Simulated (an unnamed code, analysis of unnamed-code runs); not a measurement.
**Preparing SrClF (P4/nmm) as a host crystal**

Aim: the runs on the perfect crystal SrClF (P4/nmm) that a defect calculation needs first.

Program: the unnamed code. Level of theory: plane-wave PAW DFT, LDA; relaxation of the host's cell and atoms, in the first sound run; inputs show where later runs differ. Results are calculated unless marked as measured.

### 1. Starting point

It takes space group P4/nmm (No. 129, tetragonal). Conventional cell: a = 4.130 Å, b = 4.130 Å, c = 6.977 Å, α = 90.00°, β = 90.00°, γ = 90.00°. Nearest to Sr lie 4 F at 2.49 Å and 6 Cl at 3.10 to 3.88 Å. Nearest to Cl lie 6 Sr at 3.10 to 3.88 Å. F has 4 Sr at 2.49 Å nearest. Farther neighbours and most contacts between anions are not listed.

### 2. Host cell relaxation

Cell and atoms are relaxed together, until forces and stress fall under their thresholds.

Contents of cell/input.yaml:

```yaml
crystal:
  lattice:
    - [4.1296268, 0.0, 0.0]
    - [0.0, 4.1296268, 0.0]
    - [0.0, 0.0, 6.9766112]
  atoms:
    - { symbol: Sr, position: [0.0, 0.5, 0.79949823] }
    - { symbol: Sr, position: [0.5, 0.0, 0.20050177] }
    - { symbol: Cl, position: [0.5, 0.0, 0.64490334] }
    - { symbol: Cl, position: [0.0, 0.5, 0.35509666] }
    - { symbol: F, position: [0.5, 0.5, 0.0] }
    - { symbol: F, position: [0.0, 0.0, 0.0] }
basis:
  ecutwfc: 420
  xc_grid: 2
hamiltonian:
  xc: lda
kpoints:
  mp_grid: { grid: [7, 7, 4] }
scf:
  occupations: { method: fixed }
  max_iter: 100
relax:
  f_tol: 0.005
  max_steps: 60
  cell: {}
output:
  forces: true
  stress: true
checkpoint:
  write: "../cell.run"
  compress: false
  write_wavefunctions: false
  write_every: 100000
```

Run with:

```sh
dft run input.yaml --threads 12 --pin off --max-ram 56524MiB --backend cuda --events-out ev --progress --plain --runs-dir out
```

Numbers of over 12 decimals in the logs are rounded to 6 here.

The log of the run:

```text
Engine: dft, aarch64-unknown-linux-gnu
[...]
Pseudopotential: Sr, paw, valence charge 10, recommended cutoff 420 eV (normal), Sr.paw
Pseudopotential: Cl, paw, valence charge 7, recommended cutoff 420 eV (normal), Cl.paw
Pseudopotential: F, paw, valence charge 7, recommended cutoff 420 eV (normal), F.paw
Functional definition: SPW92
[...]
Crystal: 6 atoms, lattice volume = 118.978 Å³
Basis set: ecut = 420 eV, 2327 PW (Γ), exchange–correlation on 60×60×96 points (8 copies of the dense FFT grid, shifted against one another)
Bands: 30, of which v1, the nominal top of the filled ones, is band 24 counted from 1 (23 counted from 0)
[...]
Space group: P4/nmm (ITA 129), of the structure as read, at distance tolerance 4.9e-5 Å
k-points: 30 of 196
[...]
Functional: x = slater, c = lda
[...]
SCF 7 converged in 5 iterations: F = -10578.819816 eV  dr2 = 4.53e-12
relax step   7: F+E_penalty+E_count = -10578.81981578 eV  Δ(F+E_penalty+E_count) = +7.337e-4 eV  max|allowed force component| = 1.623e-3 eV/Å  Δτ_max = 0.0000 Å  P = -0.003 GPa  Ω = 109.759 Å³  stress [...]
basis re-selected at this cell: Δ(F+E_penalty+E_count) = +7.337e-4 eV, ΔP = -0.007 GPa vs the last step (what re-selecting the basis moved, of the pressure what is left beyond the Pulay correction tha [...]
SCF converged after 5 iterations
Free energy (F): -10578.819816 eV
[...]
Fermi energy:    5.134417 eV
--- Per-component energies (eV) ---
[...]
--- Forces (eV/Å), atoms counted from 1 ---
[...]
--- Stress (GPa, compression-positive) ---
       -0.000407       0.000000       0.000000
        0.000000      -0.000407       0.000000
        0.000000       0.000000      -0.007275
  P = ⅓ Tr σ = -0.0027 GPa (-0.027 kbar)
--- Band table (eV; the first three rows and the last of 30) ---
[...]
--- Relaxed structure (5 steps of the walk, 5 accepted, 2 SCFs on fresh bases) ---
[...]
```

Wall time 3.1 s (1 × NVIDIA GB200 with 12 threads of Arm Neoverse V2, shared host); peak memory 1.1 GiB; 6.2 s of CPU time.

Relaxation path:

| step | energy less that of the first step (eV) | largest force component (eV/Å) | pressure (GPa) | volume (Å³) |
| --- | --- | --- | --- | --- |
| 1 | 0.0000 | 0.2135 | -4.51 | 118.98 |
| 2 | -0.1337 | 0.1457 | 2.13 | 107.06 |
| 3 | -0.1469 | 0.0151 | -0.26 | 110.51 |
| 4 | -0.1479 | 0.0008 | -0.01 | 110.12 |
| 5 | -0.1375 | 0.0020 | -0.21 | 110.12 |
| 6 | -0.1384 | 0.0015 | 0.00 | 109.76 |
| 7* | -0.1377 | 0.0016 | 0.00 | 109.76 |

Relaxation steps marked * repeat the geometry before them on a plane-wave basis chosen anew for their cell, so energy and pressure can jump there. The log counts 2 steps on a newly chosen plane-wave basis, not all of them marked here; energy and pressure can jump at such steps.

```
conventional cell, symmetrised  before  after  change
                         a (Å)   4.130  4.018  -2.7 %
                         b (Å)   4.130  4.018  -2.7 %
                         c (Å)   6.977  6.798  -2.6 %
              volume (Å³/atom)   19.83  18.29  -7.7 %
```

Final coordinates:

```xyz
6
Lattice="4.0181 0.0000 0.0000 0.0000 4.0181 0.0000 0.0000 0.0000 6.7982" Properties=species:S:1:pos:R:3 pbc="T T T"
Sr    0.0000    2.0091    5.4254
Sr    2.0091    0.0000    1.3728
Cl    2.0091    0.0000    4.3773
Cl    0.0000    2.0091    2.4209
F     2.0091    2.0091    0.0000
F     0.0000    0.0000    0.0000
```

Numbers from this step:

| Quantity | Value |
| --- | --- |
| pressure | -0.002697 GPa |

The relaxation ends with a largest force component of 0.0016 eV/Å and a pressure of 0.00 GPa.

### 3. Dielectric tensors of the host

The response to a uniform electric field gives the electronic dielectric tensor.

This step: plane-wave PAW DFPT, PBEsol; dielectric tensors, Born charges and zone-centre modes of the host (unnamed code).

Contents of eps/input.yaml:

```yaml
crystal:
  lattice:
    - [4.0181231919, 0.0, 0.0]
    - [0.0, 4.0181231919, 0.0]
    - [0.0, 0.0, 6.7981951332]
  atoms:
    - { symbol: Sr, position: [0.0, 0.5, 0.7980605085] }
    - { symbol: Sr, position: [0.5, 0.0, 0.2019394915] }
    - { symbol: Cl, position: [0.5, 0.0, 0.6438948398] }
    - { symbol: Cl, position: [0.0, 0.5, 0.3561051602] }
    - { symbol: F, position: [0.5, 0.5, 0.0] }
    - { symbol: F, position: [0.0, 0.0, 0.0] }
basis:
  ecutwfc: 420
hamiltonian:
  xc: pbesol
kpoints:
  mp_grid: { grid: [6, 6, 4] }
scf:
  occupations: { method: fixed }
  max_iter: 100
phonons:
  method: dfpt
  dielectric: true
  rigid_motions: translations
```

The log of the run:

```text
[...]
Crystal: 6 atoms, lattice volume = 109.759 Å³
Basis set: ecut = 420 eV, 2143 PW (Γ), exchange–correlation on 60×60×96 points (8 copies of the dense FFT grid, shifted against one another)
Bands: 30, of which v1, the nominal top of the filled ones, is band 24 counted from 1 (23 counted from 0)
[...]
k-points: 56 of 144 (irreducible under 2 space group operations, time reversal used)
[...]
SCF iter   2: F=—  HF=-10720.977971 eV  |F-HF|=—  |Δ(HF+E_count)|=   2.27e-2  Δρ=2.53e-3  dr2=5.15e-3  ethr=1.72e-4  ⟨swp⟩=2.1  Hψ=3489  notcnv=0  defer=224
[...]
SCF iter   8: F=—  HF=-10720.977175 eV  |F-HF|=—  |Δ(HF+E_count)|=   1.97e-9  Δρ=5.43e-7  dr2=2.90e-10  ethr=1.29e-11  ⟨swp⟩=2.0  Hψ=2823  notcnv=0  defer=150
SCF iter   9: F=-10720.977175 eV  HF=-10720.977175 eV  |F-HF|=0.00e0  |Δ(HF+E_count)|=  5.82e-11  Δρ=8.15e-8  dr2=5.08e-12  ethr=1.00e-12  ⟨swp⟩=16.4  Hψ=14102  notcnv=0
SCF 1 converged in 9 iterations: F = -10720.977175 eV  dr2 = 5.08e-12
[...]
SCF converged after 9 iterations
Free energy (F): -10720.977175 eV
[...]
Fermi energy:    5.311326 eV
[...]
--- Band table (eV; the first three rows and the last of 56) ---
[...]
--- Phonons (Γ-DFPT): 6 representative perturbations + reference (Σ response iterations 28) ---
  k mesh reduced under 2 symmetry operations, with k and −k counted as one. Each operation leaves every solved perturbation unchanged. A smaller set is not considered because the run solves the response to a homogeneous field
  ASR residual: 7.094e-5 → 0.000e0 eV/Å²; symmetrization residual: 3.727e-8 eV/Å²
  ASR residual per site (eV/Å²): 4.84e-5 4.84e-5 1.66e-5 1.66e-5 7.09e-5 7.09e-5
  Γ frequencies (cm⁻¹): 0.00 0.00 0.00 110.38 110.38 148.81 148.81 166.45 178.89 178.89 179.21 200.52 251.62 251.62 259.03 316.84 316.84 330.95
  ε∞ (high-frequency dielectric tensor):
        3.084689     0.000000     0.000000
        0.000000     3.084689     0.000000
        0.000000     0.000000     3.016166
  ε⁰ (static dielectric tensor: ions relaxed, cell fixed):
        7.750735    -0.000000     0.000000
       -0.000000     7.750735     0.000000
        0.000000     0.000000     7.605181
  ε⁰ − ε∞ (ionic part):
        4.666045    -0.000000     0.000000
       -0.000000     4.666045     0.000000
        0.000000     0.000000     4.589016
  softest optical mode at Γ: 110.38 cm⁻¹; the repairs (sum rule, projections) moved no ω² at Γ by more than (1.01 cm⁻¹)²
  Born effective charges Z* (e; rows j = field, columns β = displacement):
    site 0:
         2.54201    0.00000    0.00000
        -0.00000    2.54201    0.00000
         0.00000    0.00000    2.56356
    site 1:
         2.54201    0.00000   -0.00000
        -0.00000    2.54201   -0.00000
         0.00000    0.00000    2.56356
    site 2:
        -1.23524   -0.00000    0.00000
         0.00000   -1.23524    0.00000
         0.00000    0.00000   -1.04865
    site 3:
        -1.23524   -0.00000   -0.00000
        -0.00000   -1.23524   -0.00000
         0.00000   -0.00000   -1.04865
    site 4:
        -1.30677    0.00000   -0.00000
         0.00000   -1.30677    0.00000
        -0.00000   -0.00000   -1.51491
    site 5:
        -1.30677    0.00000    0.00000
         0.00000   -1.30677    0.00000
         0.00000    0.00000   -1.51491
  Z* charge neutrality: 7.873e-5 e pre-enforcement
  k-mesh period / interband length: 24.1 Å / 1.20 Å = 20.04 at k = (0.0000, 0.0000, 0.0000), direct gap 5.662 eV — 14 or more, which is no proof of convergence
  optical modes at Γ without the LO–TO term, one row a degenerate level:
      ω (cm⁻¹)  modes    IR ((D/Å)²/amu)
        110.38      2             0.0000
        148.81      2             6.0955
        166.45      1             5.2145
        178.89      2             0.0000
        179.21      1             0.0000
        200.52      1             0.0000
        251.62      2            12.9769
        259.03      1             0.0000
        316.84      2             0.0000
        330.95      1             5.2513
  optical modes at Γ + LO–TO along q̂ = [1.0000, 0.0000, 0.0000]:
      ω (cm⁻¹)  modes    IR ((D/Å)²/amu)
        110.38      2             0.0000
        148.81      1             3.0477
        166.45      1             5.2145
[...]
optical modes at Γ + LO–TO along q̂ = [0.0000, 1.0000, 0.0000]:
      ω (cm⁻¹)  modes    IR ((D/Å)²/amu)
[...]
330.95      1             5.2513
        338.91      1             9.0115
  optical modes at Γ + LO–TO along q̂ = [0.0000, 0.0000, 1.0000]:
      ω (cm⁻¹)  modes    IR ((D/Å)²/amu)
        110.38      2             0.0000
        148.81      2             6.0955
        178.89      2             0.0000
        179.21      1             0.0000
        200.52      1             0.0000
        221.87      1             1.8966
        251.62      2            12.9769
        259.03      1             0.0000
        316.84      2             0.0000
        394.25      1             8.5693
[...]
```

It took 5.1 s on 1 × NVIDIA GB200 with 12 threads; peak memory 2.1 GiB.

Electronic dielectric tensor:

```
3.08 0.00 0.00
0.00 3.08 0.00
0.00 0.00 3.02
```

Static dielectric tensor:

```
7.75 0.00 0.00
0.00 7.75 0.00
0.00 0.00 7.61
```

The principal values of the electronic dielectric tensor are 3.02, 3.08 and 3.08. The principal values of the static dielectric tensor are 7.61, 7.75 and 7.75.

### 4. Primitive cell on a dense mesh

A dense mesh gives the host's converged energy, against which the supercell's sampling is tested.

This step: plane-wave PAW DFT, LDA; single point of the host's primitive cell on a dense mesh (unnamed code).

dense/input.yaml, as its differences from eps/input.yaml of step 3:

```diff
@@ -14,12 +14,9 @@
   ecutwfc: 420
+  xc_grid: 2
 hamiltonian:
-  xc: pbesol
+  xc: lda
 kpoints:
-  mp_grid: { grid: [6, 6, 4] }
+  mp_grid: { grid: [7, 7, 4] }
 scf:
-  occupations: { method: fixed }
-  max_iter: 100
-phonons:
-  method: dfpt
-  dielectric: true
-  rigid_motions: translations
+  occupations: { method: fermi_dirac, width: 0.01 }
+  max_iter: 80
```

The log of the run:

```text
[...]
Crystal: 6 atoms, lattice volume = 109.759 Å³
Basis set: ecut = 420 eV, 2143 PW (Γ), exchange–correlation on 54×54×96 points (8 copies of the dense FFT grid, shifted against one another)
Bands: 30, of which v1, the nominal top of the filled ones, is band 24 counted from 1 (23 counted from 0)
[...]
k-points: 30 of 196
[...]
SCF iter   2: F=—  HF=-10578.823457 eV  |F-HF|=—  |Δ(HF+E_count)|=   3.91e-2  Δρ=4.60e-3  dr2=1.26e-2  ethr=3.04e-4  ⟨swp⟩=2.4  Hψ=1970  notcnv=0  defer=27
[...]
automatic band count: iteration 3 solves 29 bands in place of 30: the levels show a gap, and the empty bands left out lie too high to hold charge; the band table lists the bands solved (type scf.n_ext [...]
[...]
SCF iter   5: F=—  HF=-10578.819815 eV  |F-HF|=—  |Δ(HF+E_count)|=   7.84e-5  Δρ=5.36e-5  dr2=1.86e-6  ethr=1.47e-7  ⟨swp⟩=2.2  Hψ=1467  notcnv=0
SCF iter   6: F=-10578.819816 eV  HF=-10578.819816 eV  |F-HF|=5.64e-8  |Δ(HF+E_count)|=   1.20e-6  Δρ=1.06e-5  dr2=1.01e-7  ethr=2.29e-10  ⟨swp⟩=2.2  Hψ=2850  notcnv=0
SCF 1 converged in 6 iterations: F = -10578.819816 eV  dr2 = 1.01e-7
[...]
SCF converged after 6 iterations
Free energy (F): -10578.819816 eV
[...]
Fermi energy:    7.907280 eV
[...]
```

Elapsed: 1.3 s, on 1 × NVIDIA GB200 with 12 threads; peak memory 1 GiB.

### 5. Self-consistent run

This step: plane-wave PAW DFT, LDA; single point of the defect-free supercell, a test of its k-points (unnamed code).

System of this step: SrClF (P4/nmm). The cell holds 192 atoms: 64 Sr, 64 Cl and 64 F. Its edges and angles: a = 17.721 Å, b = 17.721 Å, c = 17.721 Å, α = 126.1°, β = 126.1°, γ = 79.8°.

Contents of pristine.sampling/input.yaml:

```yaml
crystal:
  lattice:
    - [-8.0362463837, 8.0362463837, 13.5963902664]
    - [8.0362463837, -8.0362463837, 13.5963902664]
    - [8.0362463837, 8.0362463837, -13.5963902664]
  atoms:
    - { symbol: Sr, position: [0.0745151271, 0.1995151271, 0.375] }
    - { symbol: Sr, position: [0.0745151271, 0.4495151271, 0.125] }
    - { symbol: Sr, position: [0.3245151271, 0.1995151271, 0.125] }
    - { symbol: Sr, position: [0.3245151271, 0.4495151271, 0.375] }
    - { symbol: Sr, position: [0.0504848729, 0.1754848729, 0.125] }
    - { symbol: Sr, position: [0.0504848729, 0.4254848729, 0.375] }
    - { symbol: Sr, position: [0.3004848729, 0.1754848729, 0.375] }
    - { symbol: Sr, position: [0.3004848729, 0.4254848729, 0.125] }
    - { symbol: Cl, position: [0.1609737099, 0.03597371, 0.375] }
    - { symbol: Cl, position: [0.1609737099, 0.28597371, 0.125] }
    - { symbol: Cl, position: [0.41097371, 0.03597371, 0.125] }
    - { symbol: Cl, position: [0.41097371, 0.28597371, 0.375] }
    - { symbol: Cl, position: [0.2140262901, 0.08902629, 0.125] }
    - { symbol: Cl, position: [0.2140262901, 0.33902629, 0.375] }
    - { symbol: Cl, position: [0.46402629, 0.08902629, 0.375] }
    - { symbol: Cl, position: [0.46402629, 0.33902629, 0.125] }
    - { symbol: F, position: [0.125, 0.125, 0.25] }
    - { symbol: F, position: [0.125, 0.375, 0.0] }
    - { symbol: F, position: [0.375, 0.125, 0.0] }
    - { symbol: F, position: [0.375, 0.375, 0.25] }
    - { symbol: F, position: [0.0, 0.0, 0.0] }
    - { symbol: F, position: [0.0, 0.25, 0.25] }
    - { symbol: F, position: [0.25, 0.0, 0.25] }
    - { symbol: F, position: [0.25, 0.25, 0.0] }
    - { symbol: Sr, position: [0.0745151271, 0.1995151271, 0.875] }
    - { symbol: Sr, position: [0.0745151271, 0.4495151271, 0.625] }
    - { symbol: Sr, position: [0.3245151271, 0.1995151271, 0.625] }
    - { symbol: Sr, position: [0.3245151271, 0.4495151271, 0.875] }
    - { symbol: Sr, position: [0.0504848729, 0.1754848729, 0.625] }
    - { symbol: Sr, position: [0.0504848729, 0.4254848729, 0.875] }
[... 156 atom lines left out ...]
    - { symbol: F, position: [0.875, 0.625, 0.5] }
    - { symbol: F, position: [0.875, 0.875, 0.75] }
    - { symbol: F, position: [0.5, 0.5, 0.5] }
    - { symbol: F, position: [0.5, 0.75, 0.75] }
    - { symbol: F, position: [0.75, 0.5, 0.75] }
    - { symbol: F, position: [0.75, 0.75, 0.5] }
basis:
  ecutwfc: 420
  xc_grid: 2
hamiltonian:
  xc: lda
kpoints:
  mp_grid: { grid: [1, 1, 1] }
scf:
  occupations: { method: fermi_dirac, width: 0.01 }
  max_iter: 80
```

The log of the run:

```text
[...]
Crystal: 192 atoms, lattice volume = 3512.288 Å³
Basis set: ecut = 420 eV, 68681 PW (Γ), exchange–correlation on 240×240×240 points (8 copies of the dense FFT grid, shifted against one another)
Bands: 960, of which v1, the nominal top of the filled ones, is band 768 counted from 1 (767 counted from 0)
[...]
k-points: 1
[...]
SCF iter   2: F=—  HF=-338522.339477 eV  |F-HF|=—  |Δ(HF+E_count)|=    1.28e0  Δρ=4.70e-3  dr2=3.97e-1  ethr=3.17e-4  ⟨swp⟩=2.0  Hψ=1812  notcnv=0  defer=184
[...]
SCF iter   6: F=—  HF=-338522.221105 eV  |F-HF|=—  |Δ(HF+E_count)|=   5.69e-3  Δρ=1.28e-5  dr2=5.25e-6  ethr=3.74e-8  ⟨swp⟩=2.0  Hψ=1220  notcnv=0  defer=118
SCF iter   7: F=-338522.221106 eV  HF=-338522.221107 eV  |F-HF|=4.02e-8  |Δ(HF+E_count)|=   1.31e-6  Δρ=2.70e-6  dr2=2.20e-7  ethr=6.51e-11  ⟨swp⟩=3.0  Hψ=2430  notcnv=0
SCF 1 converged in 7 iterations: F = -338522.221106 eV  dr2 = 2.20e-7
[...]
SCF converged after 7 iterations
Free energy (F): -338522.221106 eV
[...]
Fermi energy:    7.907107 eV
[...]
```

It took 2.2 s on 1 × NVIDIA GB200 with 12 threads; peak memory 1.6 GiB.

This step gave:

```yaml
energy_over_dense_mesh: 6.77e-5 eV/atom
```

(Part 1 of 2 ends here.)

[Logs are printed without paths, hosts, clocks, repeated set-up lines and the standing remarks that a program may print on its own settings, such as how far it seeks lower states.]

[Hosts, paths, dates, database ids (printed as entryN), source tags and the programs' standing remarks are cut or masked in the printed files.]

[Runs of the host that timed out are not shown.]

[For some hosts the program warned that the k-mesh of the response run may be too coarse for force constants and the static dielectric constant; such warnings are not always shown.]
